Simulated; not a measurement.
# S_i (6-fold void) in MgSc2S4 (Fd-3m), charge −2, part 2 of 2

Aim: the structure, spin and electronic states of S_i (6-fold void) in MgSc2S4 (Fd-3m) with charge −2. The model is a cell of 56 host atoms with 1 S put in.

Plane-wave PAW DFT, PBEsol; relaxation and single points of a defect supercell at fixed charge in a uniform background.

So far: The starting structure; Geometry, PBEsol.

### 3. Single point

Level of this step: plane-wave PAW DFT, PBEsol; single point of a charged defect supercell on the structure relaxed with PBEsol.

The relaxed structure is kept and the sampling changed to a 2×2×2 shifted mesh. This run also reports how far each state near the gap is spread, and the spin density at the nuclei.

The sampling is now a 2×2×2 shifted mesh.

qm2_M2.point/input.yaml reads:

```yaml
crystal:
  checkpoint: "../qm2_M2.relax.run"
  host: checkpoint
total_charge: -2
basis:
  ecutwfc: 420
  xc_grid: 2
hamiltonian:
  xc: pbesol
kpoints:
  mp_grid: { grid: [2, 2, 2], shift: [0.5, 0.5, 0.5] }
magnetization:
  spin_polarized: true
  initial_magnetization: 2
  spin_locking: { lock_magnetization: hard }
scf:
  occupations: { method: fermi_dirac, width: 0.01 }
  max_iter: 100
output:
  forces: true
  eigenvalues: true
  charged_corrections:
    epsilon: 6.61
    static_epsilon: 15.67
    defect_position: [0.25, 0.25, 0.007651]
  eigenstates: { localisation: true }
  populations: true
  efg: {}
checkpoint:
  read: "../qm2_M2.relax.run"
  write: "../qm2_M2.point.run"
  compress: false
  write_wavefunctions: false
  write_every: 100000
```

The run is started by

```
> dft run input.yaml --threads 4 --pin off --max-ram 14131MiB --backend cpu --events-out ev --progress --plain --runs-dir out
```

Numbers of over 12 decimals in the logs are rounded to 6 here.

The log of the run:

```text
[...]
crystal.checkpoint: the structure is that of <dir>, a `relax` run, at its step 26: its result, under pbesol at a charge of -2 e; 57 atoms read, 0 with a starting moment; crystal.structure_sha256 for this input is
[...]
Crystal: 57 atoms, lattice volume = 1184.527 Å³
Basis set: ecut = 420 eV, 23031 PW (Γ), exchange–correlation on 144×144×144 points (8 copies of the dense FFT grid, shifted against one another)
Bands: 286, of which v1, the nominal top of the filled ones, is band 228 counted from 1 (227 counted from 0)
Symmetry: 1 space group operations
[...]
k-points: 4 of 8 (time reversal used)
[...]
Stability of the state it starts from, as read at its close in the collinear treatment: not read negative (Ritz values of 1 − χ₀K, real part plus size of imaginary part, from 1.1 to 1.4, by its mixing steps under no symmetry); [...]
Starting moments: Σ|m| = 2 μB on 57 of 57 sites; this step starts from the density that it was given
[...]
iter 1 solved again at ethr=5.54e-6 eV; its pass at ethr=3.10e-3 eV (dr2=2.53e-2 eV) is discarded
[...]
SCF iter   9: F=-78364.978257 eV  HF=-78364.978257 eV  |F-HF|=6.81e-9  |Δ(HF+E_count)|=   2.05e-8  Δρ=4.30e-7 (↑4.30e-7 ↓3.08e-7)  dr2=1.35e-8  dr2_m=1.58e-10  M=2.000 μB ∫|m|=2.122 μB  ethr=9.33e-12  ⟨swp⟩=3.0  Hψ=4937  notcnv=0
SCF 1 converged in 9 iterations: F = -78364.978257 eV  dr2 = 1.35e-8
[...]
SCF converged after 9 iterations
[...]
Magnetization: 2.0000 μB (229.0000 up, 227.0000 down)
Absolute magnetization: 2.1240 μB (∫|ρ↑−ρ↓|, with the PAW one-centre terms)
[...]
Per-site moments (μB) at R_I (Å): [(0.00586957, 0.992363), (0.00713756, 0.999979), (0.00872969, 1.004855), [... 54 left out ...]
Free energy (F): -78364.978257 eV
[...]
Internal energy: -78364.975250 eV  (E = F + TS)
E sigma→0 (E₀):  -78364.976753 eV
Entropy (-TS):   -0.003007 eV (-0.053 meV/atom)
Fermi energy:    8.063920 (↑ 8.131934, ↓ 7.125827) eV
[...]
--- Forces (eV/Å), atoms counted from 1 ---
  atom   1  Mg     0.00197559    -0.02117831     0.00146316
  atom   2  Mg     0.00427639     0.01386533    -0.00324274
  [... 1 atom left out ...]
  atom   4  Mg    -0.00164014     0.01084787     0.00454899
  atom   5  Mg     0.00423298     0.01722108    -0.00133228
  [... 11 atoms left out ...]
  atom  17  Sc    -0.00908385    -0.01469922    -0.05354808
  [... 3 atoms left out ...]
  atom  21  Sc     0.00048028     0.04935436     0.01150141
  [... 3 atoms left out ...]
  atom  25  S     -0.04305953     0.03365813     0.02590463
  [... 3 atoms left out ...]
  atom  29  S     -0.00482017    -0.01851138     0.01078875
  [... 19 atoms left out ...]
  atom  49  S      0.01735921    -0.08071458     0.01745478
  [... 3 atoms left out ...]
  atom  53  S      0.01969982    -0.00436607    -0.00701967
  [... 3 atoms left out ...]
  atom  57  S     -0.04226067     0.02607489    -0.01088159
  max |Σ_I F_I| component: 1.68e-5 eV/Å
--- PAW observables at the nuclei: V_zz in 10²¹ V/m², potentials from the cell's mean, atoms counted from 1 ---
  atom   1  Mg V_zz =    +1.478325   η = 0.3441   by run symmetry: allowed
            electrostatic potential = -1100.759361 V   contact ρ = 7763.423280 e/Å³   contact ρ_s (e/Å³): all electrons +0.273246, valence +0.270751
  [... 4 lines on atoms farther from the defect left out ...]
  atom   4  Mg V_zz =    +0.122450   η = 0.4547   by run symmetry: allowed
[...]
atom   5  Mg V_zz =    -0.402156   η = 0.8902   by run symmetry: allowed
[...]
atom  17  Sc V_zz =    -1.267603   η = 0.2598   by run symmetry: allowed
[...]
atom  21  Sc V_zz =    +1.140156   η = 0.8502   by run symmetry: allowed
[...]
atom  25  S  V_zz =    -2.008793   η = 0.3340   by run symmetry: allowed
[...]
atom  29  S  V_zz =    +2.056553   η = 0.4616   by run symmetry: allowed
[...]
atom  49  S  V_zz =   +22.068081   η = 0.1275   by run symmetry: allowed
[...]
atom  53  S  V_zz =    +2.205739   η = 0.9359   by run symmetry: allowed
[...]
atom  57  S  V_zz =   +22.196917   η = 0.1402   by run symmetry: allowed
[...]
--- Charged-cell corrections in eV (Makov–Payne, q = -2.000 e, ε = 6.610 of the electrons, 15.670 with the ions) ---
[...]
E_corr1          = +1.168343  (monopole, q²α_M/2εL)
  F Makov-Payne    = n/a  (the rows are of the electrons' constant alone; dft place-levels tells what screens the charge)
[...]
--- Band table (eV; the first three rows and the last of 8) ---
[...]
[... further k-points left out ...]
--- Löwdin populations: 57 sites ---
  site symbol       q [e]    m [muB]
     0     Mg      8.5579     0.0144
     1     Mg      8.5789     0.0157
  [... 1 atom left out ...]
     3     Mg      8.5787     0.0153
     4     Mg      8.5790     0.0176
  [... 11 atoms left out ...]
    16     Sc     10.2633     0.1146
  [... 3 atoms left out ...]
    20     Sc     10.2628     0.0932
  [... 3 atoms left out ...]
    24      S      6.6720    -0.0030
  [... 3 atoms left out ...]
    28      S      6.7364    -0.0001
  [... 19 atoms left out ...]
    48      S      6.3255     0.0145
  [... 3 atoms left out ...]
    52      S      6.6984    -0.0019
  [... 3 atoms left out ...]
    56      S      6.3302     0.0153
  spilling = 0.005509 (of n_electrons = 456.000000)
```

The job ended after 2.8 min (4 threads of Arm Neoverse V2, shared host; peak memory 6.4 GiB).

Under PBEsol at a 2×2×2 shifted mesh the largest force component on this structure is 0.08 eV/Å.

States next to the filling edge at the first k-point, on the run's own zero (eigenstates.tsv). The participation number counts the atoms that a state is spread over, of 57; bands count from 0.

```csv
spin,band,energy (eV),occupation,participation,largest share on,share
down,221,5.636,1.00,33.7,S44,0.08
down,222,5.709,1.00,28.8,S27,0.07
down,223,5.726,1.00,28.3,S49,0.08
down,224,5.933,1.00,34.9,S29,0.05
down,225,5.967,1.00,37.0,S43,0.04
down,226,6.133,1.00,10.4,S57,0.19
down,227,8.022,0.00,38.3,Sc9,0.05
down,228,8.140,0.00,29.5,Sc19,0.07
down,229,8.223,0.00,25.8,Sc18,0.08
down,230,8.308,0.00,31.1,Sc21,0.07
down,231,8.330,0.00,31.5,Sc14,0.07
up,223,5.713,1.00,29.6,S49,0.08
up,224,5.925,1.00,34.9,S29,0.05
up,225,5.957,1.00,37.1,S43,0.04
up,226,6.119,1.00,10.7,S57,0.19
up,227,7.934,1.00,37.5,Sc9,0.06
up,228,8.037,1.00,28.2,Sc19,0.08
up,229,8.172,0.02,25.8,Sc18,0.08
up,230,8.225,0.00,31.0,Sc21,0.07
up,231,8.255,0.00,30.9,Sc14,0.07
up,232,8.349,0.00,28.1,Sc13,0.07
up,233,8.483,0.00,25.6,Sc17,0.08
```

Valence electrons by atom (Löwdin), nearest atoms first, with the excess over far atoms of the same element, which can also hold differences between inequivalent host sites (the log counts sites from 0):

```csv
atom,distance from the centre (Å),electrons,excess
S57,1.46,6.330,-0.389
Sc21,2.23,10.263,0.020
S29,2.34,6.736,0.017
S25,2.41,6.672,-0.047
S53,2.42,6.698,-0.021
Sc17,2.44,10.263,0.020
Mg5,2.51,8.579,-0.001
S49,3.19,6.325,-0.394
```

The largest moments in the atoms' spheres: Sc19 0.09, Sc11 0.08, Sc16 0.07, Sc9 0.07, Sc14 0.06, Sc17 0.06 μB.

Isotropic hyperfine couplings from the contact spin densities (Fermi contact term with core polarisation, no dipolar part), the largest:

```csv
atom,isotope,distance from the centre (Å),contact spin density (e/Å³),A (MHz)
Mg3,25Mg,6.44,0.402,-8.2
Mg7,25Mg,5.86,0.361,-7.3
Mg5,25Mg,2.51,0.358,-7.3
Mg8,25Mg,7.90,0.352,-7.1
Mg2,25Mg,6.42,0.330,-6.7
Mg4,25Mg,3.79,0.321,-6.5
Mg6,25Mg,5.90,0.302,-6.1
Mg1,25Mg,3.84,0.273,-5.5
S49,33S,3.19,0.0938,2.4
S57,33S,1.46,0.0938,2.4
```

From the caveats of place-levels on the PBEsol run of this state at a 2×2×2 shifted mesh, each cut to its opening words:

- charge −2 (2 μB): it parts from the run at its places by a charge that spreads by about 4.3 Å along one vector (1.8 Å or more is wide), by its potential at epsilon 6.61, taken [...]
- charge −2 (2 μB): its displacements don't fall off away from the defect: farther atoms stand 0.035 Å off the host's places
- charge −2 (2 μB): its moments are held at its close (magnetization.spin_locking), by a field of 0.060 eV a Bohr magneton, and its energy and levels are of the state that this [...]

### 4. Summary of results

```json
{
  "charge": "−2",
  "total moment": "2.00 μB, locked in the input",
  "energy over the lowest state of this charge, uncorrected": "0.50 eV",
  "energy gained in the first finished relaxation of this state as set up": "4.43 eV, from the start as set up",
  "largest displacement from the places given at the start": "1.47 Å",
  "neighbours of S57": "S 2.13, Sc 2.51, Mg 2.54, Sc 2.61, S 2.83, S 3.24, Mg 3.28 Å",
  "states at the filling edge": "filled in part"
}
```

What this shows: At charge −2 the cell relaxes by 4.43 eV from its start (a figure that depends in part on that start) in its first finished relaxation; after the last one (PBEsol) atoms stand up to 1.47 Å from the places given at the start. place-levels (PBEsol) holds charge −2 at 0 μB (lowest) and 2 μB (0.27 eV over the lowest), and puts (−1/−2) at 2.23 eV (with band filling) above the valence top, with a gap of 1.46 eV. Another run of this charge, with another spin or start, lies 0.50 eV lower under PBEsol at a 2×2×2 shifted mesh, so this is not the ground state. The energy fell by 4.429 eV from the randomly displaced start; against the sites as typed, S57 ends farthest off, by 1.47 Å, once the mean shift is taken out. S57 ends 1.46 Å from where it was put, so the defect's name tells the start alone. Under PBEsol at a 2×2×2 shifted mesh, some levels at the filling edge are filled in part, under a smearing of 0.01 eV. Under PBEsol the spin or a carrier reads as spread out; as far as it is, those hyperfine couplings shrink as the cell grows and aren't those of a centre alone. Keep in mind: PBEsol makes the gap too small and tends to spread out bound carriers.

[Logs are printed without paths, hosts, clocks, repeated set-up lines and the standing remarks that a program may print on its own settings, such as how far it seeks lower states.]

[Hosts, paths, dates, database ids (printed as entryN), source tags and the programs' standing remarks are cut or masked in the printed files.]

[A defect's name tells the site on which it was built; relaxed atoms can leave that site.]

[For some hosts the program warned that the k-mesh of the response run may be too coarse for force constants and the static dielectric constant; such warnings are not shown here.]
